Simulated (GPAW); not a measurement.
Ta2O5 (Pmmm), O K edge of atom 4, with 2 Ta at 1.84 Å (linear, site symmetry mmm). Method: GPAW, PBE, excited-electron core hole (neutral cell), 14-atom cell with 5.4 Å between holes, 5×5×5 k points, dipole transitions, Gaussian full width 0.9 eV up to 4 eV, rising linearly to 3.5 eV at 25 eV, without spin-orbit coupling.

```
Ta O
1.0
     3.67700    0.00000    0.00000
     0.00000    3.89700    0.00000
     0.00000    0.00000    6.21700
Ta O
2 5
Direct
  0.00000 0.00000 0.00000
  0.50000 0.00000 0.50000
  0.00000 0.50000 0.00000
  0.50000 0.00000 0.00000
  0.50000 0.50000 0.50000
  0.00000 0.00000 0.68100
  0.00000 0.00000 0.31900
```

Energy from the lowest empty level; a common scale on which the isotropic spectrum has a mean of 1 over the first 20 eV.

```csv
E (eV),curve 1,curve 2,curve 3
-2.0,0.00,0.00,0.00
-1.5,0.00,0.00,0.00
-1.0,0.00,0.00,0.01
-0.5,0.00,0.01,0.22
0.0,0.01,0.06,1.19
0.5,0.01,0.22,1.74
1.0,0.02,0.40,1.75
1.5,0.02,0.64,1.92
2.0,0.02,1.46,1.28
2.5,0.02,1.86,1.99
3.0,0.01,2.49,2.86
3.5,0.01,2.22,2.21
4.0,0.00,1.44,0.64
4.5,0.00,1.15,0.10
5.0,0.02,0.46,0.14
5.5,0.08,0.15,0.29
6.0,0.25,0.25,0.53
6.5,0.49,0.60,0.87
7.0,0.89,0.88,1.24
7.5,1.70,0.77,1.42
8.0,2.38,0.60,1.25
8.5,2.24,0.69,0.87
9.0,1.81,0.87,0.55
9.5,1.94,0.93,0.45
10.0,2.49,0.84,0.54
10.5,2.91,0.68,0.67
11.0,2.99,0.58,0.73
11.5,2.91,0.57,0.64
12.0,2.92,0.61,0.47
12.5,3.16,0.69,0.35
13.0,3.41,0.82,0.31
13.5,3.31,0.98,0.34
14.0,2.77,1.12,0.42
14.5,2.02,1.15,0.55
15.0,1.34,1.07,0.71
15.5,0.84,0.92,0.84
16.0,0.53,0.75,0.94
16.5,0.37,0.64,1.02
17.0,0.31,0.58,1.10
17.5,0.31,0.60,1.22
18.0,0.32,0.64,1.34
18.5,0.34,0.69,1.42
19.0,0.35,0.74,1.40
19.5,0.35,0.80,1.29
20.0,0.34,0.88,1.13
20.5,0.34,1.01,0.97
21.0,0.34,1.15,0.83
21.5,0.33,1.28,0.73
22.0,0.32,1.35,0.66
22.5,0.30,1.34,0.60
23.0,0.28,1.23,0.55
23.5,0.25,1.06,0.50
24.0,0.23,0.86,0.46
24.5,0.21,0.67,0.44
25.0,0.20,0.52,0.44
25.5,0.19,0.41,0.47
26.0,0.19,0.34,0.51
26.5,0.20,0.29,0.58
27.0,0.20,0.26,0.64
27.5,0.21,0.25,0.69
28.0,0.22,0.24,0.71
28.5,0.22,0.26,0.69
29.0,0.23,0.30,0.65
29.5,0.24,0.36,0.60
30.0,0.25,0.45,0.55
30.5,0.26,0.56,0.53
31.0,0.27,0.67,0.55
31.5,0.27,0.79,0.60
32.0,0.29,0.88,0.67
```

Q: The curves are for the electric vector along different Cartesian axes of the cell as given, averaged over the symmetry-equivalent atoms. Which is which?

Curve 1: along x, main maxima 8.2 eV (2.42), 10.9 eV (3.00) and 13.1 eV (3.42). Curve 2: along y, main maxima 3.2 eV (2.63), 14.4 eV (1.16) and 22.2 eV (1.36). Curve 3: along z, main maxima 0.4 eV (1.75), 1.3 eV (2.01) and 3.1 eV (2.89). A K edge sees empty p states; the first features are O p mixed into the empty d states of the Ta neighbours, and the broad ones above probably into the cations' higher empty bands. Each direction probes the empty orbitals that point along it. The unit cell's mesh shows no gap over 0.35 eV. That is right for a metallic compound; for a small-gap or correlated insulator it would be the fault of the functional or of the assumed magnetic order, and the hole would be screened too well. The crystal has 4 inequivalent O sites and not all are shown here, while a measurement adds them all.

Run times and hardware (GPAW, PBE, Ta2O5, cutoff 500 eV), all on 4 MPI ranks of AMD EPYC 9R14 (Zen 4), shared host:

| run | atoms | k-mesh | spectrum's k-mesh | empty bands | core hole | wall time |
| --- | --- | --- | --- | --- | --- | --- |
| SCF | 7 | 7×6×4 | – | – | – | 20 s |
| core-level spectrum | 14 | 4×4×4 | 5×5×5 | 129 | XCH | 2.1 min |

[Banner, clock and machine lines of the logs are left out without a mark of their own.]

[Logs are printed without paths, hosts, clocks, repeated set-up lines and the standing remarks that a program may print on its own settings, such as how far it seeks lower states.]

[Hosts, paths, dates, database ids (printed as entryN), source tags and the programs' standing remarks are cut or masked in the printed files.]

[Lists of maxima count a maximum above −3 eV only where it reaches 4 % of the highest in the window and stands out from its surroundings by 2 % of it (1.5 % where it reaches 55 %); shoulders and weaker maxima are passed over, and of the rest the first, up to two pre-edge ones and the few strongest are named.]
